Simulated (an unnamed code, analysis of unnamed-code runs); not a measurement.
# A defect in a sheet: V_P in monolayer PPdS

We look for the structure, spin, formation energy and gap states of neutral V_P in monolayer PPdS. Model: a cell of 48 host atoms with 1 P taken out.

Program: the unnamed code. Level of theory: plane-wave PAW DFT, PBE; supercells relaxed in a periodic cell with vacuum, the primitive cell and the final single points with the Coulomb interaction cut along the normal. Results are calculated unless marked as measured.

Most raw output is cut from this account.

## (1) The starting structure

The cell holds 47 atoms: 15 P, 16 Pd and 16 S. Its edges and angles: a = 11.454 Å, b = 11.388 Å, c = 35.000 Å, α = 90.0°, β = 90.0°, γ = 90.0°. It derives from PPdS (PPdS monolayer (from Pbcn)), repeated 2×2×1. Vacuum lies along c. Nearest the centre at fractional (0.500, 0.500, 0.468): S22 at 2.13 Å, P15 at 2.24 Å, Pd40 at 2.31 Å, Pd6 at 2.31 Å, P2 at 3.23 Å, P26 at 3.23 Å, S33 at 3.34 Å, S44 at 3.40 Å.

Structure file:

```xyz
47
Lattice="11.4536 0.0000 0.0000 0.0000 11.3879 0.0000 0.0000 0.0000 35.0000" Properties=species:S:1:pos:R:3
P     0.0021   -0.0019   16.3926
P     2.8655    4.2019   16.3926
P     5.3821   -0.0019   18.6074
P     2.5187    4.2019   18.6074
Pd    2.1706    0.6747   15.9846
Pd    5.0340    3.5253   15.9846
Pd    3.2135    0.6747   19.0154
Pd    0.3501    3.5253   19.0154
S     1.5152    2.8797   15.4046
S     4.3786    1.3204   15.4046
S     3.8690    2.8797   19.5954
S     1.0056    1.3204   19.5954
P     0.0021    5.6921   16.3926
P     2.8655    9.8959   16.3926
P     5.3821    5.6921   18.6074
P     2.5187    9.8959   18.6074
Pd    2.1706    6.3687   15.9846
Pd    5.0340    9.2193   15.9846
Pd    3.2135    6.3687   19.0154
Pd    0.3501    9.2193   19.0154
S     1.5152    8.5736   15.4046
S     4.3786    7.0143   15.4046
S     3.8690    8.5736   19.5954
S     1.0056    7.0143   19.5954
P     5.7289   -0.0019   16.3926
P     8.5923    4.2019   16.3926
P    11.1089   -0.0019   18.6074
P     8.2455    4.2019   18.6074
Pd    7.8974    0.6747   15.9846
Pd   10.7608    3.5253   15.9846
Pd    8.9403    0.6747   19.0154
Pd    6.0769    3.5253   19.0154
S     7.2420    2.8797   15.4046
S    10.1054    1.3204   15.4046
S     9.5958    2.8797   19.5954
S     6.7324    1.3204   19.5954
P     8.5923    9.8959   16.3926
P    11.1089    5.6921   18.6074
P     8.2455    9.8959   18.6074
Pd    7.8974    6.3687   15.9846
Pd   10.7608    9.2193   15.9846
Pd    8.9403    6.3687   19.0154
Pd    6.0769    9.2193   19.0154
S     7.2420    8.5736   15.4046
S    10.1054    7.0143   15.4046
S     9.5958    8.5736   19.5954
S     6.7324    7.0143   19.5954
```

The cell's shortest repeat is 11.4 Å.

## (2) The perfect sheet

One layer is cut from the bulk crystal and relaxed, atoms and in-plane cell, with the Coulomb interaction cut along the normal so that the layer doesn't feel its images.

The input, cell/input.yaml:

```yaml
crystal:
  lattice:
    - [5.708055, 0.0, 0.0]
    - [0.0, 5.683744, 0.0]
    - [0.0, 0.0, 28.117183]
  atoms:
    - { symbol: P, position: [0.0, 0.0, 0.4610088] }
    - { symbol: P, position: [0.5, 0.7376341, 0.4610088] }
    - { symbol: P, position: [0.9401742, 0.0, 0.5389912] }
    - { symbol: P, position: [0.4401742, 0.7376341, 0.5389912] }
    - { symbol: Pd, position: [0.3784771, 0.1158675, 0.4462191] }
    - { symbol: Pd, position: [0.8784771, 0.6217666, 0.4462191] }
    - { symbol: Pd, position: [0.5616971, 0.1158675, 0.5537809] }
    - { symbol: Pd, position: [0.0616971, 0.6217666, 0.5537809] }
    - { symbol: S, position: [0.2655039, 0.5056704, 0.4267853] }
    - { symbol: S, position: [0.7655039, 0.2319637, 0.4267853] }
    - { symbol: S, position: [0.6746703, 0.5056704, 0.5732147] }
    - { symbol: S, position: [0.1746703, 0.2319637, 0.5732147] }
  periodic: [true, true, false]
basis:
  ecutwfc: 420
  xc_grid: 2
hamiltonian:
  xc: pbe
kpoints:
  mp_grid: { grid: [6, 6, 1] }
scf:
  occupations: { method: fermi_dirac, width: 0.02 }
  max_iter: 80
relax:
  f_tol: 0.005
  max_steps: 60
  cell: {}
output:
  forces: true
checkpoint:
  write: "../cell.run"
  compress: false
  write_wavefunctions: false
  write_every: 100000
```

Run with:

```bash
$ dft run input.yaml --threads 4 --pin off --max-ram 15073MiB --backend cpu --events-out ev --progress --plain --runs-dir out
```

Elapsed: 90 s, on 4 threads of Arm Neoverse V1, shared host; peak memory 2.3 GiB.

The in-plane vectors went from 5.708 and 5.684 Å, as in the bulk, to 5.727 and 5.694 Å; the layer is 4.19 Å thick between its outer atoms.

## (3) Does the sheet stay flat and symmetric?

The defect-free supercell is relaxed from atoms displaced by 0.08 Å at random. A buckling or a charge-density wave of the sheet itself would otherwise be counted to the defect.

The input, pristine.relax/input.yaml:

```yaml
crystal:
  lattice:
    - [11.45359232, 0.0, 0.0]
    - [0.0, 11.387904585, 0.0]
    - [0.0, 0.0, 16.0]
  atoms:
    - { symbol: P, position: [0.0001844081, -0.0001662064, 0.430789112] }
    - { symbol: P, position: [0.2501844081, 0.3689832564, 0.430789112] }
    - { symbol: P, position: [0.4699026919, -0.0001662064, 0.569210888] }
    - { symbol: P, position: [0.2199026919, 0.3689832564, 0.569210888] }
[... 38 atom lines left out ...]
    - { symbol: Pd, position: [0.7805701975, 0.5592506795, 0.594714933] }
    - { symbol: Pd, position: [0.5305701975, 0.8095663705, 0.594714933] }
    - { symbol: S, position: [0.6322893779, 0.7528720615, 0.3690359607] }
    - { symbol: S, position: [0.8822893779, 0.6159449885, 0.3690359607] }
    - { symbol: S, position: [0.8377977221, 0.7528720615, 0.6309640393] }
    - { symbol: S, position: [0.5877977221, 0.6159449885, 0.6309640393] }
basis:
  ecutwfc: 420
  xc_grid: 2
hamiltonian:
  xc: pbe
kpoints:
  mp_grid: { grid: [2, 2, 1] }
scf:
  occupations: { method: fermi_dirac, width: 0.01 }
  max_iter: 80
output:
  forces: true
relax:
  f_tol: 0.015
  max_steps: 100
  random_displacement: { amplitude: 0.08, seed: 2623 }
```

Wall time 2.8 min (4 threads); peak memory 9.2 GiB; 11 min of CPU time.

A first try of the k-points missed the dense mesh's energy by 27 meV an atom, so the mesh was refined. At a 2×2×1 Γ-centred mesh the symmetric supercell lies within 1 meV an atom of the primitive cell's dense mesh.

It returns to the energy of the symmetric cell, so the symmetric sheet is kept as the host.

## (4) Band edges against the vacuum level

With the interaction cut along the normal, the potential far from the sheet is the zero of energy, so band edges and defect states of different cells share one scale, as long as a cell has no dipole along the normal.

The input, host/input.yaml:

```yaml
crystal:
  lattice:
    - [5.72679616, 0.0, 0.0]
    - [0.0, 5.6939522925, 0.0]
    - [0.0, 0.0, 35.0]
  atoms:
    - { symbol: P, position: [0.0003688161, -0.0003324128, 0.4683607369] }
    - { symbol: P, position: [0.5003688161, 0.7379665128, 0.4683607369] }
    - { symbol: P, position: [0.9398053839, -0.0003324128, 0.5316392631] }
    - { symbol: P, position: [0.4398053839, 0.7379665128, 0.5316392631] }
    - { symbol: Pd, position: [0.3790338051, 0.1185013589, 0.4567017449] }
    - { symbol: Pd, position: [0.8790338051, 0.6191327411, 0.4567017449] }
    - { symbol: Pd, position: [0.5611403949, 0.1185013589, 0.5432982551] }
    - { symbol: Pd, position: [0.0611403949, 0.6191327411, 0.5432982551] }
    - { symbol: S, position: [0.2645787559, 0.505744123, 0.4401307249] }
    - { symbol: S, position: [0.7645787559, 0.231889977, 0.4401307249] }
    - { symbol: S, position: [0.6755954441, 0.505744123, 0.5598692751] }
    - { symbol: S, position: [0.1755954441, 0.231889977, 0.5598692751] }
  periodic: [true, true, false]
basis:
  ecutwfc: 420
  xc_grid: 2
hamiltonian:
  xc: pbe
kpoints:
  mp_grid: { grid: [4, 4, 1] }
  band_path: { path: [VBM, CBM], npoints: 1 }
scf:
  occupations: { method: fixed }
  max_iter: 80
output:
  forces: true
  eigenvalues: true
  write_potential: true
  volumetric_format: npy
```

Run time: 58 s. Hardware: 4 threads; peak memory 2.3 GiB; 3.8 min of CPU time.

The band edges were searched for over the zone, on the density of this mesh. The valence top lies 5.81 eV and the conduction bottom 4.58 eV below the vacuum level: a gap of 1.23 eV.

## (5) Relaxing the neutral defect

Atoms start from random displacements, so no symmetry is imposed. The relaxation runs in a plain periodic cell, 18 Å high against 35 Å with the cut-off, with 14 Å between the perfect sheet and its image; that is cheaper, but a defect with a dipole feels the field of its images there. The electron count is odd, and the moment is held at 1 μB.

The input, q0_M1.relax/input.yaml:

```yaml
crystal:
  lattice:
    - [11.45359232, 0.0, 0.0]
    - [0.0, 11.38790458, 0.0]
    - [0.0, 0.0, 18.0]
  atoms:
    - { symbol: P, position: [0.00018441, -0.00016621, 0.43847921] }
    - { symbol: P, position: [0.25018441, 0.36898326, 0.43847921] }
    - { symbol: P, position: [0.46990269, -0.00016621, 0.56152079] }
    - { symbol: P, position: [0.21990269, 0.36898326, 0.56152079] }
    - { symbol: Pd, position: [0.1895169, 0.05925068, 0.41580895] }
    - { symbol: Pd, position: [0.4395169, 0.30956637, 0.41580895] }
    - { symbol: Pd, position: [0.2805702, 0.05925068, 0.58419105] }
    - { symbol: Pd, position: [0.0305702, 0.30956637, 0.58419105] }
[... 35 atom lines left out ...]
    - { symbol: S, position: [0.63228938, 0.75287206, 0.38358752] }
    - { symbol: S, position: [0.88228938, 0.61594499, 0.38358752] }
    - { symbol: S, position: [0.83779772, 0.75287206, 0.61641248] }
    - { symbol: S, position: [0.58779772, 0.61594499, 0.61641248] }
basis:
  ecutwfc: 420
  xc_grid: 2
hamiltonian:
  xc: pbe
kpoints:
  mp_grid: { grid: [2, 2, 1] }
magnetization:
  spin_polarized: true
  initial_magnetization: 1
  spin_locking: { lock_magnetization: hard }
scf:
  occupations: { method: fixed }
  max_iter: 80
output:
  forces: true
relax:
  f_tol: 0.02
  max_steps: 80
  random_displacement: { amplitude: 0.03, seed: 2573 }
```

The job ended after 31 min (4 threads; peak memory 11 GiB).

In the next tables energies count from the displaced start, and moves from the positions in the input.

Relaxation path:

| step | energy less that of the first step (eV) | largest force component (eV/Å) |
| --- | --- | --- |
| 1 | 0.0000 | 0.7620 |
| 2 | -0.4094 | 0.3325 |
| 3 | -0.5609 | 0.2584 |
| 4 | -0.6985 | 0.3567 |
| 5 | -0.8409 | 0.4703 |
| 6 | -0.8780 | 1.1608 |
| 7 | -1.1039 | 0.3205 |
| 8 | -1.1844 | 0.2773 |
| 9 | -1.2804 | 0.3937 |
| 10 | -1.4138 | 0.3666 |
| 11 | -1.5556 | 0.4958 |
| 12 | -1.7221 | 0.4116 |
| 13 | -1.8614 | 0.1175 |
| 14 | -1.8664 | 0.0563 |
| 15 | -1.8687 | 0.0195 |

The atoms that moved most (Å, from the sites as typed, ahead of the random displacement, the mean shift of all atoms taken out):

| atom | dx | dy | dz | length |
| --- | --- | --- | --- | --- |
| S22 | 1.220 | -1.111 | 0.938 | 1.898 |
| S47 | -0.043 | 0.003 | -0.098 | 0.107 |
| P15 | -0.028 | -0.003 | -0.100 | 0.104 |
| Pd18 | -0.014 | 0.070 | 0.058 | 0.092 |
| S10 | -0.027 | 0.081 | 0.020 | 0.088 |
| Pd17 | -0.048 | 0.041 | 0.059 | 0.086 |
| Pd19 | -0.019 | 0.015 | -0.071 | 0.075 |
| Pd6 | -0.031 | 0.064 | -0.005 | 0.071 |

The atoms nearest to the centre after the run:

| atom | distance (Å) |
| --- | --- |
| S22 | 0.249 |
| P15 | 2.149 |
| Pd6 | 2.264 |
| Pd40 | 2.315 |
| P26 | 3.202 |
| P2 | 3.246 |
| S33 | 3.305 |
| Pd32 | 3.372 |
| S44 | 3.402 |

Among the atoms that came to bonding distance: P15–S22 2.19 Å (from 3.61).

With the common shift of the atoms taken out, the largest displacement is 1.90 Å, and the sheet with its defect is 0.02 Å thicker than the perfect one.

## (6) Energies and states on the vacuum scale

Single points with the cut-off give energies without the images along the normal, and levels against the vacuum; the images in the plane remain.

The cell differs from the one that the last finished run ended in (c 18.000 → 35.000 Å).

The input, q0_M1.point.pbe/input.yaml:

```yaml
crystal:
  lattice:
    - [11.45359232, 0.0, 0.0]
    - [0.0, 11.38790458, 0.0]
    - [0.0, 0.0, 35.0]
  atoms:
    - { symbol: P, position: [-0.00128466, 0.00105788, 0.46778751] }
    - { symbol: P, position: [0.24683693, 0.37200852, 0.46789368] }
[... 3 atom lines left out ...]
    - { symbol: Pd, position: [0.43700152, 0.31492176, 0.45661144] }
[... 8 atom lines left out ...]
    - { symbol: P, position: [0.46767134, 0.49929574, 0.52883037] }
[... 6 atom lines left out ...]
    - { symbol: S, position: [0.48896358, 0.51810335, 0.46698121] }
[... 3 atom lines left out ...]
    - { symbol: P, position: [0.74860107, 0.37079067, 0.4676926] }
[... 13 atom lines left out ...]
    - { symbol: Pd, position: [0.68945577, 0.56101862, 0.45643698] }
[... 6 atom lines left out ...]
    - { symbol: S, position: [0.5842227, 0.61594024, 0.55711711] }
  periodic: [true, true, false]
basis:
  ecutwfc: 420
  xc_grid: 2
hamiltonian:
  xc: pbe
kpoints:
  mp_grid: { grid: [2, 2, 1] }
magnetization:
  spin_polarized: true
  initial_magnetization: 1
  spin_locking: { lock_magnetization: hard }
scf:
  occupations: { method: fixed }
  max_iter: 80
output:
  forces: true
  eigenvalues: true
  eigenstates: { localisation: true }
  populations: true
  band_densities: [{ bands: [v1, v1] }, { bands: [c1, c1] }]
  dos: { e_range: [-4, 4], de: 0.05, method: smearing }
  write_density: true
  write_potential: true
  volumetric_format: npy
checkpoint:
  write: "../q0_M1.point.pbe.run"
  compress: false
  write_wavefunctions: false
  write_every: 100000
```

Run time: 12 min. Hardware: 4 threads; peak memory 11 GiB; 48 min of CPU time.

With the cut-off the largest force on the relaxed structure is 0.021 eV/Å, so the structure stays at rest.

From eigenstates.tsv, first k-point; energies on the run's zero. The participation number counts the atoms that a state is spread over, of 47; bands count from 0.

| spin | band | energy (eV) | occupation | participation | largest share on | share |
| --- | --- | --- | --- | --- | --- | --- |
| down | 223 | -6.040 | 1.00 | 22.4 | Pd40 | 0.08 |
| down | 224 | -5.986 | 1.00 | 28.0 | Pd6 | 0.09 |
| down | 225 | -5.966 | 1.00 | 13.9 | Pd18 | 0.18 |
| down | 226 | -5.923 | 1.00 | 34.0 | S44 | 0.06 |
| down | 227 | -5.913 | 1.00 | 30.3 | Pd40 | 0.08 |
| down | 228 | -5.697 | 1.00 | 28.7 | Pd17 | 0.08 |
| down | 229 | -4.853 | 0.00 | 18.4 | Pd17 | 0.14 |
| down | 230 | -4.602 | 0.00 | 29.2 | Pd18 | 0.08 |
| down | 231 | -4.466 | 0.00 | 32.3 | Pd6 | 0.07 |
| down | 232 | -4.262 | 0.00 | 31.6 | Pd17 | 0.07 |
| down | 233 | -4.186 | 0.00 | 33.5 | Pd20 | 0.08 |
| up | 224 | -5.999 | 1.00 | 29.0 | Pd6 | 0.08 |
| up | 225 | -5.985 | 1.00 | 14.0 | Pd18 | 0.17 |
| up | 226 | -5.936 | 1.00 | 34.0 | S44 | 0.05 |
| up | 227 | -5.926 | 1.00 | 30.8 | Pd42 | 0.08 |
| up | 228 | -5.713 | 1.00 | 29.6 | Pd17 | 0.08 |
| up | 229 | -4.988 | 1.00 | 17.6 | Pd17 | 0.15 |
| up | 230 | -4.676 | 0.00 | 23.3 | Pd18 | 0.11 |
| up | 231 | -4.491 | 0.00 | 32.4 | Pd6 | 0.07 |
| up | 232 | -4.314 | 0.00 | 33.4 | Pd7 | 0.06 |
| up | 233 | -4.206 | 0.00 | 32.9 | Pd20 | 0.08 |
| up | 234 | -4.145 | 0.00 | 28.6 | Pd29 | 0.10 |

Löwdin populations of the atoms near the centre, and their excess over far atoms of the same element, which can also hold differences between inequivalent host sites (the log counts sites from 0):

| atom | distance from the centre (Å) | electrons | excess |
| --- | --- | --- | --- |
| S22 | 0.25 | 6.410 | -0.024 |
| P15 | 2.15 | 4.964 | -0.086 |
| Pd6 | 2.26 | 17.159 | -0.010 |
| Pd40 | 2.31 | 17.155 | -0.014 |
| P26 | 3.20 | 5.066 | 0.017 |
| P2 | 3.25 | 5.081 | 0.031 |
| S33 | 3.31 | 6.445 | 0.011 |
| Pd32 | 3.37 | 17.170 | 0.001 |

The largest moments in the atoms' spheres: Pd17 0.10, Pd18 0.07, Pd6 0.05, P13 0.03, Pd40 0.03, P25 0.03 μB.

Spin density in the cb plane at fractional x = 0.500, through the centre, with atoms of P and S and Pd within 0.45 Å of it.

Values in units of 1e-2 e/Å³, 13 rows by 16 columns, each cell a mean:
```
0.0 0.0 0.0 0.0 0.0 0.0 0.1 1.3 1.2 0.1 0.0 0.0 0.0 0.0 0.0 0.0
0.0 0.0 0.0 0.0 0.0 0.0 0.0 0.0 0.0 0.0 0.0 0.0 0.0 0.0 0.0 0.0
0.0 0.0 0.0 0.0 0.0 0.0 0.0 1.5 0.5 0.0 0.1 0.0 0.0 0.0 0.0 0.0
0.0 0.0 0.0 0.0 0.0 0.0 0.2 0.4 0.2 0.0 0.0 0.0 0.0 0.0 0.0 0.0
0.0 0.0 0.0 0.0 0.0 0.0 0.1 0.2 0.1 0.0 0.0 0.1 0.0 0.0 0.0 0.0
0.0 0.0 0.0 0.0 0.0 0.0 0.0 0.5 0.1 0.0 0.0 0.0 0.0 0.0 0.0 0.0
0.0 0.0 0.0 0.0 0.0 0.0 0.0 1.0 0.1 0.0 0.0 0.0 0.0 0.0 0.0 0.0
0.0 0.0 0.0 0.0 0.0 0.0 0.0 0.1 0.0 0.0 0.0 0.0 0.0 0.0 0.0 0.0
0.0 0.0 0.0 0.0 0.0 0.0 0.0 0.5 0.2 0.0 0.2 0.0 0.0 0.0 0.0 0.0
0.0 0.0 0.0 0.0 0.0 0.0 0.0 0.5 0.2 0.0 0.1 0.0 0.0 0.0 0.0 0.0
0.0 0.0 0.0 0.0 0.0 0.0 0.0 0.0 0.0 0.0 0.0 0.0 0.0 0.0 0.0 0.0
0.0 0.0 0.0 0.0 0.0 0.0 0.0 0.1 0.4 0.2 0.0 0.0 0.0 0.0 0.0 0.0
0.0 0.0 0.0 0.0 0.0 0.0 0.0 0.4 0.3 0.1 0.0 0.0 0.0 0.0 0.0 0.0
```
Columns run along c (16.0 Å, from fractional 0.24 to 0.70 of the cell), rows up along b (11.4 Å). Atoms in or near the plane, at fractional coordinates: P at (0.53, 0.00), P at (0.53, 0.50), S at (0.47, 0.52), P at (0.47, 0.00), Pd at (0.54, 0.31), Pd at (0.54, 0.81).

Valence density in the cb plane at fractional x = 0.500, through the centre, with atoms of P and S and Pd within 0.45 Å of it. It is the smooth field of the valence electrons, not physical close to the nuclei.

Ten steps, logarithmic in the rise over the least value, from '0' (0 e/Å³) to '9' (10 e/Å³), each cell a mean:
```
00000000000000000002343343344443100000000000
00000000000000000001344432234432100000000000
00000000000000000012344321234554210000000000
00000000000000000013566421247997310000000000
00000000000000000013566421258998410000000000
00000000000000000012444321136886310000000000
00000000000000000011222110113333210000000000
00000000000000000000111100011222210000000000
00000000000000000000112110012233321000000000
00000000000000000001234332223343321000000000
00000000000000000002454543334443210000000000
00000000000000000012453454443443100000000000
00000000000000000002355543444432100000000000
00000000000000000001234322234432100000000000
00000000000000000012333221234554210000000000
00000000000000000013565421247987310000000000
00000000000000000123566421258998410000000000
00000000000000000113444311136886310000000000
00000000000000000012222110113443210000000000
00000000000000000011111100011222211000000000
00000000000000000011111110011233321000000000
00000000000000000011233221123343321000000000
00000000000000000012343333334443210000000000
00000000000000000012331244443343210000000000
```
Columns run along c (16.0 Å, from fractional 0.24 to 0.70 of the cell), rows up along b (11.4 Å). Atoms in or near the plane, at fractional coordinates: P at (0.53, 0.00), P at (0.53, 0.50), S at (0.47, 0.52), P at (0.47, 0.00), Pd at (0.54, 0.31), Pd at (0.54, 0.81).

Electrostatic potential energy in the cb plane at fractional x = 0.500, through the centre, with atoms of P and S and Pd within 0.45 Å of it. With pseudopotentials it is smooth inside the atoms' cores, unlike the true potential.

Ten even steps from '0' (-45 eV) to '9' (0 eV), each cell a mean:
```
99999999999999999998610037720047999999999999
99999999999999999999864578875678999999999999
99999999999999999999877889986557999999999999
99999999999999999998533689971002799999999999
99999999999999999997412689860001699999999999
99999999999999999998756899973114899999999999
99999999999999999999888999998778999999999999
99999999999999999999999999999988999999999999
99999999999999999999999999999877899999999999
99999999999999999999875689888777899999999999
99999999999999999998610047742368899999999999
99999999999999999998402026500037999999999999
99999999999999999999721157610058999999999999
99999999999999999999887788865678999999999999
99999999999999999999877899986557999999999999
99999999999999999998534789961003799999999999
99999999999999999997413689850001699999999999
99999999999999999998756899973114899999999999
99999999999999999999888999998778999999999999
99999999999999999999999999999988899999999999
99999999999999999999999999999887899999999999
99999999999999999999877789987777899999999999
99999999999999999998620147752357899999999999
99999999999999999998400016610027999999999999
```
Columns run along c (16.0 Å, from fractional 0.24 to 0.70 of the cell; values clipped at the 3rd and 97th percentile), rows up along b (11.4 Å). Atoms in or near the plane, at fractional coordinates: P at (0.53, 0.00), P at (0.53, 0.50), S at (0.47, 0.52), P at (0.47, 0.00), Pd at (0.54, 0.31), Pd at (0.54, 0.81).

Formation energy from total energies, with P (black phosphorus) as references:

| total moment (μB) | formation energy (eV) |
| --- | --- |
| 1 | 2.27 |

## (7) Outcome

| Item | Value |
| --- | --- |
| valence top of the perfect sheet below vacuum | 5.81 eV |
| gap of the perfect sheet (PBE) | 1.23 eV |
| largest displacement, common shift taken out | 1.90 Å |
| atoms nearest to the centre | S 0.25, P 2.15, Pd 2.26, Pd 2.31, P 3.20, P 3.25, S 3.31 Å |
| formation energy, elements as references (PBE) | 2.27 eV |
| moment of the lowest state among those obtained | 1 μB |

Under PBE the neutral defect costs 2.27 eV against the perfect sheet and the elements' reference phases, with the moment held at 1 μB, the only one obtained. Limits: the images lie 11.4 Å apart in the plane; semilocal functionals make the gap too small and spread bound carriers; Kohn–Sham levels are not transition levels, and excitons, strong in sheets, are left out; a free-standing sheet, no substrate.

[Logs are printed without paths, hosts, clocks, repeated set-up lines and the standing remarks that a program may print on its own settings, such as how far it seeks lower states.]

[Hosts, paths, dates, database ids (printed as entryN), source tags and the programs' standing remarks are cut or masked in the printed files.]

[Maps of the electrostatic potential energy from the unnamed code leave out the sawtooth potential of an applied field or a dipole correction, so their vacuum need not be flat.]
